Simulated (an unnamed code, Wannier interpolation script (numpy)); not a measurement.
**Sn: Hall response under strain**

How sensitive is the Hall response of Sn to the lattice?

Calculated with the unnamed code; LDA, plane waves, spinors with spin–orbit coupling; Wannier interpolation.

The database entry behind the starting cell differs from later determinations by our own check (about 0.3 % short, nanocrystals), so it need not match the best structure at ambient conditions.

**1. Starting point**

It takes space group Fd-3m (No. 227, cubic). Conventional cell: a = 6.467 Å, b = 6.467 Å, c = 6.467 Å, α = 90.00°, β = 90.00°, γ = 90.00°. Sn has 4 Sn at 2.80 Å nearest.

Structure file:

```cif
data_structure
_symmetry_space_group_name_H-M 'P 1'
_symmetry_Int_Tables_number 1
_cell_length_a 4.5726
_cell_length_b 4.5726
_cell_length_c 4.5726
_cell_angle_alpha 60.000
_cell_angle_beta 60.000
_cell_angle_gamma 60.000
_cell_volume 67.61
loop_
_atom_site_label
_atom_site_type_symbol
_atom_site_fract_x
_atom_site_fract_y
_atom_site_fract_z
_atom_site_occupancy
Sn1 Sn 0.00000 0.00000 0.00000 1
Sn2 Sn 0.25000 0.25000 0.25000 1
```

The cell is taken from the Crystallography Open Database. This is not the structure that the element takes at ambient conditions.

**2. SCF on spinors, the unnamed code**

Without spin–orbit coupling the spin Hall conductivity of a non-magnetic crystal vanishes, so the run uses two-component states. It also sets the energy scale for the windows of the Wannier step. A path through the zone is solved too, as a test for the model.

Contents of input.yaml:

```yaml
crystal:
  lattice:
    - [0.0, 3.2333428, 3.2333428]
    - [3.2333428, 0.0, 3.2333428]
    - [3.2333428, 3.2333428, 0.0]
  atoms:
    - { symbol: Sn, position: [0.0, 0.0, 0.0] }
    - { symbol: Sn, position: [0.25, 0.25, 0.25] }
kpoints:
  mp_grid: { grid: [6, 6, 6] }
  band_path:
    path:
      - [0.0, 0.0, 0.0]
      - [0.5, 0.0, 0.5]
      - [0.625, 0.25, 0.625]
      - [0.375, 0.375, 0.75]
      - [0.0, 0.0, 0.0]
      - [0.5, 0.5, 0.5]
    npoints: 15
scf:
  occupations: { method: fermi_dirac, width: 0.05 }
  n_extra_bands: 10
  max_iter: 120
hamiltonian:
  xc: lda
magnetization:
  noncollinear: true
  spin_orbit: true
output:
  write_bands: true
  eigenvalues: true
checkpoint:
  write: ck
```

The run is started by

```sh
$ dft run input.yaml --threads 2 --pin off --max-ram 5120MiB --backend cpu --events-out ev --progress --plain --runs-dir out
```

Numbers of over 12 decimals in the logs are rounded to 6 here.

What it wrote:

```text
scf.n_extra_bands = 10 over 28 filled bands (N_el = 28.0): the run solves 38 bands
Engine: dft, aarch64-unknown-linux-gnu
Pseudopotentials: kind: paw_fr
Pseudopotential: Sn, paw_fr, valence charge 14, recommended cutoff 420 eV (normal), Sn.paw#standard-fr
Functional definition: SPW92
  exchange = slater_x
  correlation = pw_c
[...]
k-point 0: bands = [... 24 lower, 7.2425, 7.2425, 7.9531, 7.9531, 7.9531, 7.9531, 9.4487, 9.4487, ... 6 higher]
  k-point 1: bands = [... 24 lower, 7.0236, 7.0236, 7.4915, 7.4915, 8.1043, 8.1043, 10.1944, 10.1944, ... 6 higher]
  k-point 2: bands = [... 24 lower, 6.4723, 6.4723, 6.9259, 6.9259, 7.7034, 7.7034, 10.7047, 10.7047, ... 6 higher]
  k-point 15: bands = [... 24 lower, 4.5745, 4.5745, 4.7439, 4.7439, 9.7861, 9.7861, 9.9522, 9.9522, ... 6 higher]
[key lines of the parts left out:]
SCF converged after 7 iterations
Magnetization: |M| = 0.0000 μB,  M = (+0.0000, +0.0000, +0.0000) μB
Free energy (F): -11763.126228 eV
Fermi energy:    7.553013 eV
```

The job ended after 13 s (2 threads of Arm Neoverse V2, shared host; peak memory 0.45 GiB; 24 s of CPU time).

This step gave:

```
Fermi energy : 7.553 eV
```

The run, held to time reversal, converged; its Fermi energy lies at 7.55 eV on this program's zero.

**3. Wannier functions**

Hall sums need up to millions of k-points, far too many to solve directly. Wannier functions carry the Hamiltonian from a coarse mesh to any point. States in the frozen window are kept exactly on the mesh, and the wide outer window gives the s and p orbitals states to project on.

Trial orbitals: Sn 5s and Sn 5p (16 spinor functions). The windows are counted from the Fermi energy of the run before: outer to 12.8 eV above it, frozen to 2.0 eV.

input.yaml, the sections that differ from step 2:

```yaml
kpoints:
  mp_grid: { grid: [6, 6, 6] }
checkpoint:
  read: ck
output:
  wannier:
    kmesh: [4, 4, 4]
    projections: [{ species: Sn, l: s, shell: 5 }, { species: Sn, l: p, shell: 5 }]
    seedname: w
    disentanglement: { window: [-3.24, 20.3], frozen_window: [-3.24, 9.59] }
# crystal, scf, hamiltonian, magnetization: as in step 2
```

What it wrote:

```text
[...]
Crystal: 2 atoms, lattice volume = 67.606 Å³
Basis set: ecut = 420 eV, 1363 PW (Γ)
Bands: 38, of which v1, the nominal top of the filled ones, is band 28 counted from 1 (27 counted from 0)
Symmetry: 48 space group operations + 48 with time reversal
[...]
k-points: 16 of 216
Projection manifold: j_resolved (fully-relativistic pseudo-atomic orbitals)
[...]
k-point 0: bands = [... 24 lower, 7.2425, 7.2425, 7.9531, 7.9531, 7.9531, 7.9531, 9.4487, 9.4487, ... 6 higher]
  k-point 1: bands = [... 24 lower, 7.0236, 7.0236, 7.4915, 7.4915, 8.1043, 8.1043, 10.1944, 10.1944, ... 6 higher]
  k-point 2: bands = [... 24 lower, 6.4724, 6.4724, 6.9260, 6.9260, 7.7034, 7.7034, 10.7047, 10.7047, ... 6 higher]
  k-point 15: bands = [... 24 lower, 4.5745, 4.5745, 4.7439, 4.7439, 9.7861, 9.7861, 9.9522, 9.9522, ... 6 higher]
[key lines of the parts left out:]
SCF converged after 3 iterations
Magnetization: |M| = 0.0000 μB,  M = (+0.0000, +0.0000, +0.0000) μB
Free energy (F): -11763.126228 eV
Fermi energy:    7.553044 eV
```

Elapsed: 17 s, on 2 threads; peak memory 0.54 GiB.

The run warns that some states missed the solver's threshold; the test on the path below shows whether that reached the model.

The run wrote the overlaps, projections and energies for the next step.

**4. Sums over the zone**

Now the model is summed over the zone. Several meshes show the convergence; the finer ones use the symmetry of the state to skip equivalent points.

A script picks the subspace from the projections, lowers the spread by a short descent, and takes spin and orbital operators from the orthonormalised projections. Pairs of states closer than 0.02 eV are damped in the spin and orbital sums (the key broadening serves the optics alone). Meshes are rounded to multiples of the Wannier mesh, and the results are averaged over the point group, which imposes its zeros and equalities. The tops of the windows are set anew from the energies on the Wannier mesh. 

Contents of berry.in:

```
seed = w
model = projections
fermi_energy = 7.55301
temperature = 300
threads = 2
electrons = 8
meshes = 28 28 28  56 56 56  84 84 84
reduce_mesh = true
outer_window = -3.24 18.32
frozen_window = -3.24 9.84
subspace_iterations = 15
spread_steps = 150
start = atomic
broadening = 0.1
bands_file = bands.tsv
path = 0 0 0  0.5 0 0.5  0.625 0.25 0.625  0.375 0.375 0.75  0 0 0  0.5 0.5 0.5
check_window = 1.5
```

The run is started by

```sh
$ python berry.py berry.in
```

What it wrote:

```text
Wannier interpolation of Berry-phase quantities

 bands 50, functions 16, k-points 64 (4 4 4), neighbours 8
 states in the outer window: 24 to 28; frozen: 8 to 12
 subspace: Omega_I = 28.6845 A^2 after 15 iterations; least singular value of the projections 3.40e-01; spread descent 13 steps; share on the trial orbitals 0.9835
 total spread 42.8205 A^2
   n      centre (A)                     spread (A^2)
   1    0.0000    0.0000    0.0000     1.7714
   2    0.0000    0.0000    0.0000     1.7714
   3    1.6167    1.6167    1.6167     1.7714
   4    1.6167    1.6167    1.6167     1.7714
   5    0.0000    0.0000    0.0000     2.9779
   6    0.0000    0.0000    0.0000     2.9779
[...]
sums are averaged over 96 operations of the point group (48 with time reversal)
 Fermi level of the model for 8 electrons at 300 K: 7.7256 eV (+173 meV from the typed one)

 bands on the path within 1.5 eV of the Fermi level: miss against the run's own, r.m.s. 62.8 meV, largest 247 meV (580 levels)
 model ready after 2 s

 anomalous Hall conductivity at the Fermi level (S/cm)
   mesh            T = 0: yz          zx          xy    |  T: yz          zx          xy       seconds   points summed
   28   28   28          0.0         0.0         0.0  |         0.0         0.0         0.0       4.0     21952
   56   56   56          0.0         0.0         0.0  |         0.0         0.0         0.0       1.3      6656
   84   84   84          0.0         0.0         0.0  |         0.0         0.0         0.0       3.4     18304
 mesh 28 28 28: spin Hall z:xy x:yz y:zx     103.7     103.7     103.7; orbital   -1154.0   -1154.0   -1154.0; Nernst   0.000   0.000   0.000
 mesh 56 56 56: spin Hall z:xy x:yz y:zx     103.5     103.5     103.5; orbital   -1155.3   -1155.3   -1155.3; Nernst   0.000   0.000   0.000
 mesh 84 84 84: spin Hall z:xy x:yz y:zx     103.8     103.8     103.8; orbital   -1154.2   -1154.2   -1154.2; Nernst   0.000   0.000   0.000
 largest part removed by the averaging on the shifted mesh 28 28 28 (noise of model and mesh): ahc 0, shc 1, ohc 5

 at the Fermi level, T = 300 K: states below 8.000, density of states 0.116 /eV a cell
[...]
plasma energies xx yy zz (eV):    1.515    1.515    1.515
[...]
spin Hall conductivity ((hbar/e) S/cm); rows current, columns field
   x         0.0        0.0        0.0
             0.0        0.0      103.8
             0.0     -103.8        0.0
   y         0.0        0.0     -103.8
             0.0        0.0        0.0
           103.8        0.0        0.0
   z         0.0      103.8        0.0
          -103.8        0.0        0.0
             0.0        0.0        0.0
 orbital (atom-centred) Hall conductivity ((hbar/e) S/cm); rows current, columns field
   x         0.0        0.0        0.0
             0.0        0.0    -1154.2
             0.0     1154.2        0.0
   y         0.0        0.0     1154.2
             0.0        0.0        0.0
         -1154.2        0.0        0.0
   z         0.0    -1154.2        0.0
          1154.2        0.0        0.0
             0.0        0.0        0.0
[...]
done after 11 s
```

Wall time 11 s (2 threads); peak memory 0.15 GiB; 20 s of CPU time.

The model misses the run's bands near the Fermi energy by more than 50 meV r.m.s. or 400 meV, so its sums are not taken as properties.

This step gave:

| Quantity | Value |
| --- | --- |
| least singular value of the projections | 0.3400 |
| miss along the path near the Fermi energy, r.m.s. | 0.06283 eV |
| miss along the path near the Fermi energy, largest | 0.2474 eV |

**5. The state with spin–orbit coupling, the unnamed code**

The cell is changed (volume strain -0.060, counted from the unstrained cell), and the chain is run anew.

The cell differs from the one that the last finished run ended in (a 4.573 → 4.479 Å, b 4.573 → 4.479 Å, c 4.573 → 4.479 Å).

input.yaml, the sections that differ from step 3:

```yaml
crystal:
  lattice:
    - [0.0, 3.16733769, 3.16733769]
    - [3.16733769, 0.0, 3.16733769]
    - [3.16733769, 3.16733769, 0.0]
  atoms:
    - { symbol: Sn, position: [0.0, 0.0, 0.0] }
    - { symbol: Sn, position: [0.25, 0.25, 0.25] }
kpoints:
  mp_grid: { grid: [6, 6, 6] }
  band_path:
    path:
      - [0.0, 0.0, 0.0]
      - [0.5, 0.0, 0.5]
      - [0.625, 0.25, 0.625]
      - [0.375, 0.375, 0.75]
      - [0.0, 0.0, 0.0]
      - [0.5, 0.5, 0.5]
    npoints: 15
output:
  write_bands: true
  eigenvalues: true
checkpoint:
  write: ck
# scf, hamiltonian, magnetization: as in step 3
```

The run is started by

```sh
$ dft run input.yaml --threads 2 --pin off --max-ram 5120MiB --backend cpu --events-out ev --progress --plain --runs-dir out
```

What it wrote:

```text
[...]
Crystal: 2 atoms, lattice volume = 63.550 Å³
Basis set: ecut = 420 eV, 1243 PW (Γ)
Bands: 38, of which v1, the nominal top of the filled ones, is band 28 counted from 1 (27 counted from 0)
Symmetry: 48 space group operations + 48 with time reversal
[...]
k-points: 16 of 216
Projection manifold: j_resolved (fully-relativistic pseudo-atomic orbitals)
[...]
k-point 0: bands = [... 24 lower, 8.1335, 8.1335, 8.7863, 8.7863, 8.7863, 8.7863, 10.2735, 10.2735, ... 6 higher]
  k-point 1: bands = [... 24 lower, 7.7997, 7.7997, 8.2794, 8.2794, 9.0868, 9.0868, 11.0641, 11.0641, ... 6 higher]
  k-point 2: bands = [... 24 lower, 7.2015, 7.2015, 7.6713, 7.6713, 8.6602, 8.6602, 11.5761, 11.5761, ... 6 higher]
  k-point 15: bands = [... 24 lower, 5.1360, 5.1360, 5.3098, 5.3098, 10.6472, 10.6472, 10.8019, 10.8019, ... 6 higher]
[key lines of the parts left out:]
SCF converged after 6 iterations
Magnetization: |M| = 0.0000 μB,  M = (+0.0000, +0.0000, +0.0000) μB
Free energy (F): -11763.082776 eV
Fermi energy:    8.442000 eV
```

The job ended after 11 s (2 threads; peak memory 0.44 GiB).

Read from the output:

```
Fermi energy : 8.442 eV
```

The run, held to time reversal, converged; its Fermi energy lies at 8.44 eV on this program's zero.

**6. The Wannier set**

The Wannier step is made anew for this run.

Trial orbitals: Sn 5s and Sn 5p (16 spinor functions). The windows are counted from the Fermi energy of the run before: outer to 13.1 eV above it, frozen to 2.0 eV.

input.yaml, the sections that differ from step 5:

```yaml
kpoints:
  mp_grid: { grid: [6, 6, 6] }
checkpoint:
  read: ck
output:
  wannier:
    kmesh: [4, 4, 4]
    projections: [{ species: Sn, l: s, shell: 5 }, { species: Sn, l: p, shell: 5 }]
    seedname: w
    disentanglement: { window: [-2.85, 21.52], frozen_window: [-2.85, 10.42] }
# crystal, scf, hamiltonian, magnetization: as in step 5
```

What it wrote:

```text
[...]
Crystal: 2 atoms, lattice volume = 63.550 Å³
Basis set: ecut = 420 eV, 1243 PW (Γ)
Bands: 38, of which v1, the nominal top of the filled ones, is band 28 counted from 1 (27 counted from 0)
Symmetry: 48 space group operations + 48 with time reversal
[...]
k-points: 16 of 216
Projection manifold: j_resolved (fully-relativistic pseudo-atomic orbitals)
[...]
k-point 0: bands = [... 24 lower, 8.1336, 8.1336, 8.7863, 8.7863, 8.7863, 8.7863, 10.2735, 10.2735, ... 6 higher]
  k-point 1: bands = [... 24 lower, 7.7997, 7.7997, 8.2794, 8.2794, 9.0868, 9.0868, 11.0641, 11.0641, ... 6 higher]
  k-point 2: bands = [... 24 lower, 7.2015, 7.2015, 7.6712, 7.6712, 8.6602, 8.6602, 11.5761, 11.5761, ... 6 higher]
  k-point 15: bands = [... 24 lower, 5.1360, 5.1360, 5.3098, 5.3098, 10.6472, 10.6472, 10.8019, 10.8019, ... 6 higher]
[key lines of the parts left out:]
SCF converged after 3 iterations
Magnetization: |M| = 0.0000 μB,  M = (+0.0000, +0.0000, +0.0000) μB
Free energy (F): -11763.082776 eV
Fermi energy:    8.442008 eV
```

It took 17 s on 2 threads; peak memory 0.53 GiB; 32 s of CPU time.

The run warns that some states missed the solver's threshold; the test on the path below shows whether that reached the model.

The run wrote the overlaps, projections and energies for the next step.

**7. Interpolation on dense meshes**

The script again builds its own model from the overlaps and sums it.

Contents of berry.in:

```
seed = w
model = projections
fermi_energy = 8.44200
temperature = 300
threads = 2
electrons = 8
meshes = 28 28 28  56 56 56  84 84 84
reduce_mesh = true
outer_window = -2.85 19.32
frozen_window = -2.85 10.67
subspace_iterations = 15
spread_steps = 150
start = atomic
broadening = 0.2
bands_file = bands.tsv
path = 0 0 0  0.5 0 0.5  0.625 0.25 0.625  0.375 0.375 0.75  0 0 0  0.5 0.5 0.5
check_window = 1.5
```

The run is started by

```sh
$ python berry.py berry.in
```

What it wrote:

```text
Wannier interpolation of Berry-phase quantities

 bands 50, functions 16, k-points 64 (4 4 4), neighbours 8
 states in the outer window: 24 to 28; frozen: 8 to 12
 subspace: Omega_I = 28.2596 A^2 after 15 iterations; least singular value of the projections 3.13e-01; spread descent 12 steps; share on the trial orbitals 0.9841
 total spread 42.2984 A^2
   n      centre (A)                     spread (A^2)
   1    0.0000    0.0000    0.0000     1.7427
   2    0.0000    0.0000    0.0000     1.7427
   3    1.5837    1.5837    1.5837     1.7427
   4    1.5837    1.5837    1.5837     1.7427
   5    0.0000    0.0000    0.0000     2.9440
   6    0.0000    0.0000    0.0000     2.9440
[...]
sums are averaged over 96 operations of the point group (48 with time reversal)
 Fermi level of the model for 8 electrons at 300 K: 8.6113 eV (+169 meV from the typed one)

 bands on the path within 1.5 eV of the Fermi level: miss against the run's own, r.m.s. 83.6 meV, largest 297 meV (560 levels)
 model ready after 2 s

 anomalous Hall conductivity at the Fermi level (S/cm)
   mesh            T = 0: yz          zx          xy    |  T: yz          zx          xy       seconds   points summed
   28   28   28          0.0         0.0         0.0  |         0.0         0.0         0.0       4.0     21952
   56   56   56          0.0         0.0         0.0  |         0.0         0.0         0.0       1.3      6656
   84   84   84          0.0         0.0         0.0  |         0.0         0.0         0.0       3.4     18304
 mesh 28 28 28: spin Hall z:xy x:yz y:zx      75.6      75.6      75.6; orbital   -1089.9   -1089.9   -1089.9; Nernst   0.000   0.000   0.000
 mesh 56 56 56: spin Hall z:xy x:yz y:zx      75.0      75.0      75.0; orbital   -1091.1   -1091.1   -1091.1; Nernst   0.000   0.000   0.000
 mesh 84 84 84: spin Hall z:xy x:yz y:zx      74.9      74.9      74.9; orbital   -1091.2   -1091.2   -1091.2; Nernst   0.000   0.000   0.000
 largest part removed by the averaging on the shifted mesh 28 28 28 (noise of model and mesh): ahc 0, shc 0, ohc 1

 at the Fermi level, T = 300 K: states below 8.000, density of states 0.081 /eV a cell
[...]
plasma energies xx yy zz (eV):    1.146    1.146    1.146
[...]
spin Hall conductivity ((hbar/e) S/cm); rows current, columns field
   x         0.0        0.0        0.0
             0.0        0.0       74.9
             0.0      -74.9        0.0
   y         0.0        0.0      -74.9
             0.0        0.0        0.0
            74.9        0.0        0.0
   z         0.0       74.9        0.0
           -74.9        0.0        0.0
             0.0        0.0        0.0
 orbital (atom-centred) Hall conductivity ((hbar/e) S/cm); rows current, columns field
   x         0.0        0.0        0.0
             0.0        0.0    -1091.2
             0.0     1091.2        0.0
   y         0.0        0.0     1091.2
             0.0        0.0        0.0
         -1091.2        0.0        0.0
   z         0.0    -1091.2        0.0
          1091.2        0.0        0.0
             0.0        0.0        0.0
[...]
done after 11 s
```

Run time: 11 s. Hardware: 2 threads; peak memory 0.15 GiB.

The model misses the run's bands near the Fermi energy by more than 50 meV r.m.s. or 400 meV, so its sums are not taken as properties.

Read from the output:

| Quantity | Value |
| --- | --- |
| least singular value of the projections | 0.3134 |
| miss along the path near the Fermi energy, r.m.s. | 0.08357 eV |
| miss along the path near the Fermi energy, largest | 0.2967 eV |

**8. The state with spin–orbit coupling, the unnamed code**

The cell is changed (volume strain +0.030, counted from the unstrained cell), and the chain is run anew.

The cell differs from the one that the last finished run ended in (a 4.479 → 4.618 Å, b 4.479 → 4.618 Å, c 4.479 → 4.618 Å).

input.yaml, the sections that differ from step 6:

```yaml
crystal:
  lattice:
    - [0.0, 3.26535818, 3.26535818]
    - [3.26535818, 0.0, 3.26535818]
    - [3.26535818, 3.26535818, 0.0]
  atoms:
    - { symbol: Sn, position: [0.0, 0.0, 0.0] }
    - { symbol: Sn, position: [0.25, 0.25, 0.25] }
kpoints:
  mp_grid: { grid: [6, 6, 6] }
  band_path:
    path:
      - [0.0, 0.0, 0.0]
      - [0.5, 0.0, 0.5]
      - [0.625, 0.25, 0.625]
      - [0.375, 0.375, 0.75]
      - [0.0, 0.0, 0.0]
      - [0.5, 0.5, 0.5]
    npoints: 15
output:
  write_bands: true
  eigenvalues: true
checkpoint:
  write: ck
# scf, hamiltonian, magnetization: as in step 6
```

The run is started by

```sh
$ dft run input.yaml --threads 2 --pin off --max-ram 5120MiB --backend cpu --events-out ev --progress --plain --runs-dir out
```

What it wrote:

```text
[...]
Crystal: 2 atoms, lattice volume = 69.634 Å³
Basis set: ecut = 420 eV, 1363 PW (Γ)
Bands: 38, of which v1, the nominal top of the filled ones, is band 28 counted from 1 (27 counted from 0)
Symmetry: 48 space group operations + 48 with time reversal
[...]
k-points: 16 of 216
Projection manifold: j_resolved (fully-relativistic pseudo-atomic orbitals)
[...]
k-point 0: bands = [... 24 lower, 6.8767, 6.8767, 7.5749, 7.5749, 7.5749, 7.5749, 9.0714, 9.0714, ... 6 higher]
  k-point 1: bands = [... 24 lower, 6.6702, 6.6702, 7.1333, 7.1333, 7.6616, 7.6616, 9.7966, 9.7966, ... 6 higher]
  k-point 2: bands = [... 24 lower, 6.1407, 6.1407, 6.5870, 6.5870, 7.2706, 7.2706, 10.3052, 10.3052, ... 6 higher]
  k-point 15: bands = [... 24 lower, 4.3184, 4.3184, 4.4859, 4.4859, 9.3896, 9.3896, 9.5613, 9.5613, ... 6 higher]
[key lines of the parts left out:]
SCF converged after 7 iterations
Magnetization: |M| = 0.0000 μB,  M = (+0.0000, +0.0000, +0.0000) μB
Free energy (F): -11763.120906 eV
Fermi energy:    7.161481 eV
```

Run time: 14 s. Hardware: 2 threads; peak memory 0.45 GiB.

Read from the output:

| Property | Result |
| --- | --- |
| Fermi energy | 7.161 eV |

The run, held to time reversal, converged; its Fermi energy lies at 7.16 eV on this program's zero.

(Part 1 of 2 ends here.)

[Logs and program files are shortened in this print: banners, set-up blocks, solver, clock and traceback lines can be left out without a mark of their own.]

[Logs are printed without paths, hosts, clocks, repeated set-up lines and the standing remarks that a program may print on its own settings, such as how far it seeks lower states.]

[Hosts, paths, dates, database ids (printed as entryN), source tags and the programs' standing remarks are cut or masked in the printed files.]

[Where a cell is said to come from a database of computed structures, the database is the Materials Project.]

[Lattice constants of own cells that a recipe calls measured were typed without a cited source.]
